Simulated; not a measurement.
# AlAs (F-43m): V_Al-H3, q = 0, part 2 of 2

How does the lattice of AlAs (F-43m) respond to V_Al-H3 at charge 0, and which states lie at the filling edge? The model is a cell of 64 host atoms with 1 Al taken out and 3 H put in.

Plane-wave PAW DFT, LDA; relaxation and single points of a defect supercell.

So far. Step 2 (Geometry, LDA): Neighbours of the added atoms: H64: As8 1.52, H66 1.97, H65 1.97 Å; H65: As31 1.52, H64 1.97, H66 1.98 Å; H66: As46 1.52, H64 1.97, H65 1.98 Å.

## 3. Single point

Level of this step: plane-wave PAW DFT, LDA; single point of a neutral defect supercell on the structure relaxed with LDA.

Defect states can disperse in a cell of this size, so the energy is taken again at a 2×2×2 shifted mesh, on the relaxed structure. This run also reports how far each state near the gap is spread.

The sampling is now a 2×2×2 shifted mesh.

File q0.point/input.yaml:

```yaml
crystal:
  checkpoint: "../q0.relax_smeared.run"
  host: checkpoint
basis:
  ecutwfc: 420
  xc_grid: 2
hamiltonian:
  xc: lda
kpoints:
  mp_grid: { grid: [2, 2, 2], shift: [0.5, 0.5, 0.5] }
scf:
  occupations: { method: fermi_dirac, width: 0.01 }
  max_iter: 80
output:
  forces: true
  eigenvalues: true
  charged_corrections:
    epsilon: 9.51
    static_epsilon: 11.54
    defect_position: [0.5, 0.5, 0.5]
  eigenstates: { localisation: true }
  populations: true
  band_densities: [{ bands: [v1, v1] }, { bands: [c1, c1] }]
  write_density: true
  write_potential: true
  volumetric_format: npy
checkpoint:
  write: "../q0.point.run"
  compress: false
  write_wavefunctions: false
  write_every: 100000
```

On the command line:

```bash
$ dft run input.yaml --threads 4 --pin off --max-ram 7536MiB --backend cpu --events-out ev --progress --plain --runs-dir out
```

Numbers of over 12 decimals in the logs are rounded to 6 here.

Log:

```text
[...]
crystal.checkpoint: the structure is that of <dir>, a `relax` run, at its step 7: its result, under lda at a charge of 0 e; 66 atoms read, 0 with a starting moment; no density is read with it (checkpoint.read); crystal.structure_sha256 for this input is
[...]
Crystal: 66 atoms, lattice volume = 1426.890 Å³
Basis set: ecut = 420 eV, 27825 PW (Γ), exchange–correlation on 160×160×160 points (8 copies of the dense FFT grid, shifted against one another)
Bands: 354, of which v1, the nominal top of the filled ones, is band 288 counted from 1 (287 counted from 0)
Symmetry: 1 space group operations
[...]
k-points: 4 of 8 (time reversal used)
[...]
SCF iter   1: F=—  HF=-168731.540075 eV  |F-HF|=—  |Δ(HF+E_count)|=         —  Δρ=4.31e-3  dr2=1.62e-1  ethr=1.77e-3  ⟨swp⟩=6.0  Hψ=5464  notcnv=0  defer=50
[...]
SCF iter   8: F=-168731.487475 eV  HF=-168731.487475 eV  |F-HF|=1.31e-8  |Δ(HF+E_count)|=   1.74e-7  Δρ=9.58e-7  dr2=2.13e-8  ethr=1.74e-11  ⟨swp⟩=15.0  Hψ=13070  notcnv=0
SCF 1 converged in 8 iterations: F = -168731.487475 eV  dr2 = 2.13e-8
[...]
SCF converged after 8 iterations
Free energy (F): -168731.487475 eV
[...]
Internal energy: -168731.487475 eV  (E = F + TS)
E sigma→0 (E₀):  -168731.487475 eV
Fermi energy:    7.062810 eV
[...]
--- Forces (eV/Å), atoms counted from 1 ---
  atom   1  Al     0.00195551    -0.00276384    -0.00196421
  atom   2  Al     0.00717314     0.00275818     0.00186296
  [... 5 atoms left out ...]
  atom   8  As    -0.01598614     0.00782634     0.01769092
  [... 22 atoms left out ...]
  atom  31  As    -0.01847262     0.01915007     0.01142022
  [... 14 atoms left out ...]
  atom  46  As    -0.01215018     0.01904804     0.01741696
  [... 3 atoms left out ...]
  atom  50  Al     0.00291370    -0.00907676    -0.00936988
  atom  51  Al     0.01024249    -0.00899173    -0.00535446
  [... 1 atom left out ...]
  atom  53  As    -0.05383935     0.05697027     0.05436845
  [... 5 atoms left out ...]
  atom  59  Al     0.00893402    -0.00421358    -0.00749203
  [... 4 atoms left out ...]
  atom  64  H      0.10748599     0.09478594    -0.10755590
  atom  65  H      0.10626129    -0.10674366     0.09647002
  atom  66  H     -0.09577751    -0.10581043    -0.10555056
  max |Σ_I F_I| component: 6.12e-6 eV/Å
--- Band table (eV) ---
[...]
[... further k-points left out ...]
--- Löwdin populations: 66 sites ---
  site symbol       q [e]
     0     Al      2.5974
     1     Al      2.5985
  [... 5 atoms left out ...]
     7     As     15.1866
  [... 22 atoms left out ...]
    30     As     15.1870
  [... 14 atoms left out ...]
    45     As     15.1870
  [... 3 atoms left out ...]
    49     Al      2.6094
    50     Al      2.6094
  [... 1 atom left out ...]
    52     As     15.4517
  [... 5 atoms left out ...]
    58     Al      2.6094
  [... 4 atoms left out ...]
    63      H      0.9540
    64      H      0.9539
    65      H      0.9539
  spilling = 0.002846 (of n_electrons = 576.000000)
--- Band densities, each state counted as filled ---
  window                                       electrons  max residual (eV)  cut levels
  bands: [v1, v1]                               2.000000             3.3e-9           1
  bands: [c1, c1]                               2.000000             1.1e-4           1
```

Elapsed: 4.9 min, on 4 threads of Arm Neoverse N1, shared host; peak memory 4.9 GiB; 20 min of CPU time.

The column dr2 measures how far the density is from self-consistency, as an energy; F and HF (Harris–Foulkes) agree once it is small.

Under LDA at a 2×2×2 shifted mesh the largest force component on this structure is 0.11 eV/Å, so it isn't at rest in these settings.

States next to the filling edge at the first k-point, on the run's own zero (eigenstates.tsv). The participation number counts the atoms that a state is spread over, of 66; bands count from 0.

```
spin  band  energy (eV)  occupation  participation  largest share on  share
both   282        5.579        2.00           38.7              As13   0.07
both   283        5.678        2.00           44.7              As22   0.05
both   284        5.726        2.00           45.5              As53   0.04
both   285        5.869        2.00           31.6              As53   0.12
both   286        6.025        2.00           49.2              As53   0.04
both   287        6.139        2.00           19.4              As53   0.19
both   288        7.988        0.00           60.3              Al17   0.02
both   289        8.010        0.00           59.4               Al2   0.02
both   290        8.061        0.00           58.6               Al4   0.03
both   291        8.399        0.00           61.2              Al19   0.03
both   292        8.649        0.00           61.0              Al58   0.03
```

Under LDA at the first k-point of a 2×2×2 shifted mesh, the highest filled state is spread over 19 of 66 atoms, and the lowest empty one, 1.85 eV above it, is spread over 60 of 66 atoms.

Löwdin populations of the atoms near the centre, and their excess over far atoms of the same element, which can also hold differences between inequivalent host sites (the log counts sites from 0):

```
atom  distance from the centre (Å)  electrons  excess
 H64                          1.17      0.954       -
 H66                          1.17      0.954       -
 H65                          1.17      0.954       -
As53                          2.17     15.452   0.097
 As8                          2.68     15.187  -0.168
As46                          2.68     15.187  -0.168
As31                          2.68     15.187  -0.168
Al51                          3.88      2.609   0.011
```

Smooth density of the highest filled band in the ac plane at fractional y = 0.500, through the centre, with atoms of Al within 0.45 Å of it.

Ten even steps from '0' (0.00 × 1e-2 Å⁻³) to '9' (2.58 × 1e-2 Å⁻³), each cell a mean:
```
00000000000000000000000000000000
00000000000000000000000000000000
00000000000000000000000000000000
00000000000000000000000000000000
00000000000000000000000000000000
00000000000000000000000000000000
00000000000000000000000000000000
00000000000000000000000000000000
00000000000000000000000000000000
00000000000000000000000000000000
00000000000000000000000000000000
00000000000000000111100000000000
00000000000000001355420000000000
00000000000000013699631000000000
00000000000000003698520000000000
00000000000000001343210000000000
00000000000000000000000000000000
00000000000000000000000000000000
00000000000000000000000000110000
00000000000000000000000001211000
00000000000000000000000001111000
00000000000000000000000000000000
00000000000000000000000000000000
00000000000000000000000000000000
```
Columns run along a (11.3 Å), rows up along c (11.3 Å). Atoms in or near the plane, at fractional coordinates: Al at (0.00, 0.00), Al at (0.25, 0.24), Al at (0.00, 0.50), Al at (0.25, 0.75), Al at (0.50, 0.00), Al at (0.74, 0.26), Al at (0.76, 0.75).

Smooth density of the lowest empty band in the ac plane at fractional y = 0.500, through the centre, with atoms of Al within 0.45 Å of it.

Values in units of 1e-3 Å⁻³, 13 rows by 16 columns, each cell a mean:
```
1.8 2.2 0.9 0.4 0.6 1.2 2.4 2.5 2.2 2.5 1.0 0.5 0.6 1.3 2.7 2.4
1.2 1.7 2.0 1.6 1.3 1.8 1.9 1.4 1.4 1.8 2.0 1.5 1.2 1.6 1.8 1.3
0.3 0.9 2.1 1.7 1.2 2.0 1.1 0.4 0.3 0.8 1.8 1.6 0.9 1.6 1.0 0.4
0.5 0.9 1.7 1.2 1.2 2.0 1.0 0.4 0.4 0.8 1.8 1.7 0.8 1.2 0.7 0.4
1.2 1.9 1.9 1.7 1.7 1.4 0.6 0.2 0.5 0.9 1.6 2.1 1.5 1.0 0.5 0.4
2.2 2.6 1.1 0.6 0.6 0.4 0.2 0.9 1.5 1.4 0.6 0.6 0.5 0.4 0.3 0.6
1.3 2.6 0.7 0.2 0.4 0.4 0.8 1.9 1.8 1.1 0.3 0.2 0.4 0.8 1.8 1.4
2.1 2.4 1.5 0.8 0.8 1.0 1.1 1.5 1.0 0.9 1.0 0.7 0.8 1.5 2.4 2.2
0.5 1.4 2.1 1.8 2.0 2.1 1.1 0.3 0.3 0.9 1.9 1.8 1.4 1.7 1.4 0.6
0.3 0.8 1.5 0.9 0.9 2.2 1.0 0.4 0.3 0.7 1.5 0.8 0.5 1.2 0.7 0.3
0.8 1.2 1.6 1.4 1.0 1.3 0.7 0.4 0.8 1.3 1.6 1.4 0.9 0.9 0.5 0.5
2.3 2.4 1.5 1.0 0.7 0.6 0.3 0.6 2.1 2.4 1.6 0.9 0.6 0.6 0.3 0.7
1.5 2.4 0.7 0.3 0.4 0.5 0.7 0.8 1.5 2.2 0.7 0.3 0.4 0.6 1.0 0.8
```
Columns run along a (11.3 Å), rows up along c (11.3 Å). Atoms in or near the plane, at fractional coordinates: Al at (0.00, 0.00), Al at (0.25, 0.24), Al at (0.00, 0.50), Al at (0.25, 0.75), Al at (0.50, 0.00), Al at (0.74, 0.26), Al at (0.76, 0.75).

Electrostatic potential energy in the ac plane at fractional y = 0.500, through the centre, with atoms of Al within 0.45 Å of it. With pseudopotentials it is smooth inside the atoms' cores, unlike the true potential.

Values in eV, 13 rows by 16 columns, each cell a mean:
```
-7  2  9 10 10 10  5 -7 -7  1  9 10 11 10  5 -7
 7  8  8  7  7  8  8  7  7  8  8  7  7  8  8  7
11 10  4 -7 -7  2  9 10 11 10  6 -7 -7  0  9 10
11 10  3 -8 -7  1  9 11 11 10  5 -8 -6 -2  9 11
 9  9  8  5  4  8  9 10 10 10  8  5  4  7  9  9
-5  4  9 10 10 10 10  9  9  8 10 10 10  9  6 -4
-5 -2  9 11 11 11 10  9 10 10 10 11 11 10  3 -8
-2  6  9 10 10 10  9  8 10  9  9 10 10  9  7  0
10  9  7  1  0  7  9 10 11  9  6 -1 -2  6  9 10
11 10  2 -8 -6 -1  9 11 11 10  2 -7 -6  0  9 11
10  9  5 -5 -6  4  9 10 10  9  6 -3 -4  5  9 10
 3  7  8  8  8  9  8  4  3  7  8  9  9  9  8  4
-7  0  9 11 11 10  4 -8 -7 -1  9 11 11 10  3 -8
```
Columns run along a (11.3 Å; values clipped at the 3rd and 97th percentile), rows up along c (11.3 Å). Atoms in or near the plane, at fractional coordinates: Al at (0.00, 0.00), Al at (0.25, 0.24), Al at (0.00, 0.50), Al at (0.25, 0.75), Al at (0.50, 0.00), Al at (0.74, 0.26), Al at (0.76, 0.75).

## 4. A variation

A result that moves with a numerical setting isn't converged in it, so settings are changed against the first run's last step.

File q0.try0/input.yaml:

```yaml
crystal:
  lattice:
    - [11.25805814, 0.0, 0.0]
    - [0.0, 0.0, -11.25805814]
    - [0.0, 11.25805814, 0.0]
  atoms:
    - { symbol: Al, position: [-0.00029942, -0.00021449, 0.00039463] }
    - { symbol: Al, position: [-0.00095221, 0.25048334, 0.25017463] }
[... 5 atom lines left out ...]
    - { symbol: As, position: [0.36275455, 0.36287606, 0.36228789] }
[... 22 atom lines left out ...]
    - { symbol: As, position: [0.36290985, 0.63804262, 0.63720497] }
[... 2 atom lines left out ...]
    - { symbol: Al, position: [0.50317067, 0.2472149, 0.24480665] }
[... 7 atom lines left out ...]
    - { symbol: Al, position: [0.49784644, 0.24603814, 0.75409228] }
[... 3 atom lines left out ...]
    - { symbol: As, position: [0.63796463, 0.36300822, 0.63717597] }
[... 3 atom lines left out ...]
    - { symbol: Al, position: [0.50734014, 0.74357221, 0.25657033] }
    - { symbol: Al, position: [0.74345695, 0.50737857, 0.25660026] }
[... 1 atom line left out ...]
    - { symbol: As, position: [0.61135871, 0.61146003, 0.3886159] }
[... 5 atom lines left out ...]
    - { symbol: Al, position: [0.74339968, 0.74349259, 0.49278125] }
[... 4 atom lines left out ...]
    - { symbol: H, position: [0.44438444, 0.4445104, 0.43188221] }
    - { symbol: H, position: [0.44486752, 0.56907387, 0.55531353] }
    - { symbol: H, position: [0.568994, 0.44494969, 0.55525694] }
  host:
    repeats: [2, 2, 2]
    atoms:
      - { symbol: Al, position: [0.0, 0.0, 0.0] }
      - { symbol: Al, position: [0.0, 0.5, 0.5] }
      # ... 6 more atoms of the perfect host
basis:
  ecutwfc: "250 eV"
  xc_grid: 2
hamiltonian:
  xc: lda
kpoints:
  mp_grid: { grid: [1, 1, 1] }
scf:
  occupations: { method: fermi_dirac, width: 0.01 }
  max_iter: 80
output:
  forces: true
  eigenvalues: true
  charged_corrections:
    epsilon: 9.51
    static_epsilon: 11.54
    defect_position: [0.5, 0.5, 0.5]
```

Log:

```text
[...]
Warning: basis.ecutwfc = 250 eV is below the records' recommended 420 eV, and the density's cutoff is lower with it unless basis.ecutrho_ratio is high enough to keep the records' density cutoff: compare with a run at a higher cutoff
[...]
Crystal: 66 atoms, lattice volume = 1426.890 Å³
Basis set: ecut = 250 eV, 12893 PW (Γ), exchange–correlation on 120×120×120 points (8 copies of the dense FFT grid, shifted against one another)
Bands: 354, of which v1, the nominal top of the filled ones, is band 288 counted from 1 (287 counted from 0)
Symmetry: 1 space group operations
[...]
k-points: 1
[...]
SCF iter   1: F=—  HF=-168706.419967 eV  |F-HF|=—  |Δ(HF+E_count)|=         —  Δρ=4.73e-3  dr2=1.97e-1  ethr=1.77e-3  ⟨swp⟩=6.0  Hψ=1199  notcnv=0  defer=37
[...]
SCF iter   4: F=—  HF=-168704.051250 eV  |F-HF|=—  |Δ(HF+E_count)|=   2.20e-2  Δρ=3.87e-4  dr2=1.24e-3  ethr=5.54e-6  ⟨swp⟩=2.0  Hψ=433  notcnv=0  defer=36
automatic band count: iteration 4 solves 333 bands in place of 354: the levels show a gap, and the empty bands left out lie too high to hold charge; the band table lists the bands solved (type scf.n_extra_bands for more)
SCF iter   5: F=—  HF=-168704.050462 eV  |F-HF|=—  |Δ(HF+E_count)|=   7.89e-4  Δρ=2.89e-5  dr2=1.36e-5  ethr=2.15e-7  ⟨swp⟩=2.0  Hψ=489  notcnv=0  defer=36
[...]
SCF iter   8: F=-168704.050413 eV  HF=-168704.050413 eV  |F-HF|=7.07e-9  |Δ(HF+E_count)|=   1.10e-8  Δρ=9.18e-7  dr2=2.77e-8  ethr=1.74e-11  ⟨swp⟩=11.0  Hψ=1289  notcnv=0
SCF 1 converged in 8 iterations: F = -168704.050413 eV  dr2 = 2.77e-8
[...]
SCF converged after 8 iterations
Free energy (F): -168704.050413 eV
[...]
Internal energy: -168704.050413 eV  (E = F + TS)
E sigma→0 (E₀):  -168704.050413 eV
Fermi energy:    6.955212 eV
[...]
--- Forces (eV/Å), atoms counted from 1 ---
  atom   1  Al     0.00052963    -0.00139481    -0.00053039
  atom   2  Al     0.00148981     0.00103708     0.00170158
  [... 5 atoms left out ...]
  atom   8  As    -0.06807494    -0.05624515     0.06977396
  [... 22 atoms left out ...]
  atom  31  As    -0.07064198     0.07125476    -0.05314763
  [... 14 atoms left out ...]
  atom  46  As     0.05254349     0.07112249     0.06950471
  [... 3 atoms left out ...]
  atom  50  Al    -0.01383420    -0.00634718    -0.00663180
  atom  51  Al     0.00755951    -0.00627530     0.01120957
  [... 1 atom left out ...]
  atom  53  As    -0.00524538     0.00776142     0.00588215
  [... 5 atoms left out ...]
  atom  59  Al     0.00634596     0.01242148    -0.00488174
  [... 4 atoms left out ...]
  atom  64  H      0.06330188     0.04258388    -0.06341894
  atom  65  H      0.06252172    -0.06295730     0.04361968
  atom  66  H     -0.04292101    -0.06208946    -0.06179783
  max |Σ_I F_I| component: 1.07e-5 eV/Å
--- Band table (eV) ---
[...]
```

Run time: 13 s. Hardware: 4 threads; peak memory 0.9 GiB; 49 s of CPU time.

The run converged with other settings, drawn as a test and not checked for convergence; the results below rest on the first set.

What was changed: basis.ecutwfc = "250 eV" (was 420).

Its energy stands 23.336 eV above that of the sound run.

From the caveats of place-levels on the LDA run of this state at a 2×2×2 shifted mesh, each cut to its opening words:

- charge 0: its displacements don't fall off away from the defect: farther atoms stand 0.021 Å off the host's places

## 5. Results

| Item | Value |
| --- | --- |
| charge | 0 |
| total moment | none, the run has no spin polarisation |
| energy gained in the first finished relaxation of this state as set up | 1.59 eV, from the start as set up |
| largest displacement from the places given at the start | 0.28 Å |
| atoms nearest to the centre | H 1.17, H 1.17, H 1.17, As 2.17, As 2.68, As 2.68, As 2.68 Å |
| highest filled state at the first k-point | spread over 19 of 66 atoms |
| lowest empty state at the first k-point | 1.85 eV above it, spread over 60 of 66 atoms |

What this shows: At charge 0 the cell relaxes by 1.59 eV from its start (a figure that depends in part on that start) in its first finished relaxation; after the last one (LDA) atoms stand up to 0.28 Å from the places given at the start; at the first k-point the highest filled state is spread over 19 of 66 atoms and the lowest empty one lies 1.85 eV above it. place-levels (LDA) holds charge 0 at 0 μB. The energy fell by 1.592 eV from the randomly displaced start; against the sites as typed, H66 ends farthest off, by 0.28 Å, once the mean shift is taken out. Keep in mind: LDA makes the gap too small and tends to spread out bound carriers; force components of up to 0.11 eV/Å remain in a run at the final settings.

[Logs are printed without paths, hosts, clocks, repeated set-up lines and the standing remarks that a program may print on its own settings, such as how far it seeks lower states.]

[Hosts, paths, dates, database ids (printed as entryN), source tags and the programs' standing remarks are cut or masked in the printed files.]

[A defect's name tells the site on which it was built; relaxed atoms can leave that site.]

[For some hosts the program warned that the k-mesh of the response run may be too coarse for force constants and the static dielectric constant; such warnings are not shown here.]
